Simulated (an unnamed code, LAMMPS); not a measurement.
**What do other settings change for amorphous carbon (123 atoms)?**

Density of this cell: 1.80 g/cm³. The cell holds 123 atoms: 123 C. Cell: a = 11.085 Å, b = 11.085 Å, c = 11.085 Å, α = 90.0°, β = 90.0°, γ = 90.0°. 123 atoms (123 C) placed at random at 1.8 g/cm³, melted at 6000 K for 10 ps at fixed volume with the LCBOP (Los and Fasolino, Phys. Rev. B 68, 024107 (2003)). Quenched from 5000 K to 300 K at 500 K/ps and fixed volume, held 5 ps, then minimised at fixed cell.

Geometry: as built.

Reference run: Kohn-Sham DFT, PBE, PAW (set soft_2), plane waves (unnamed code), cutoff 420 eV, Γ point, gaussian smearing of 0.025 eV.

```
r.m.s. force component                           : 1.37 eV/Å
pressure                                         : -13.75 GPa
gap (highest filled to lowest empty level) : 0.0565 eV
SCF cycles                                       : 12
time                                             : 31 s on 4 threads of Arm Neoverse V1, shared host
```

Variants, in no order:
A. norm-conserving potentials (1116 eV)
B. dispersion D3(BJ)
C. functional LDA
D. cutoff 500 eV

In doubt: the hybrid run may have settled on a false gap or state (in some of the runs), so the values of those runs are not to be relied on; a hybrid run on one k-point (in some of the runs), which bears on gaps, levels and energies.

Q: Order the variants from the smallest to the largest r.m.s. change of the forces.

D, A, B, C.

```
                                variant  Δ force, r.m.s. (meV/Å)  share of r.m.s. force (%)
                       D. cutoff 500 eV                    0.637                     0.0465
A. norm-conserving potentials (1116 eV)                     4.04                      0.295
                   B. dispersion D3(BJ)                     22.2                       1.62
                      C. functional LDA                     90.5                       6.60
```

[Logs are printed without paths, hosts, clocks, repeated set-up lines and the standing remarks that a program may print on its own settings, such as how far it seeks lower states.]

[Hosts, paths, dates, database ids (printed as entryN), source tags and the programs' standing remarks are cut or masked in the printed files.]
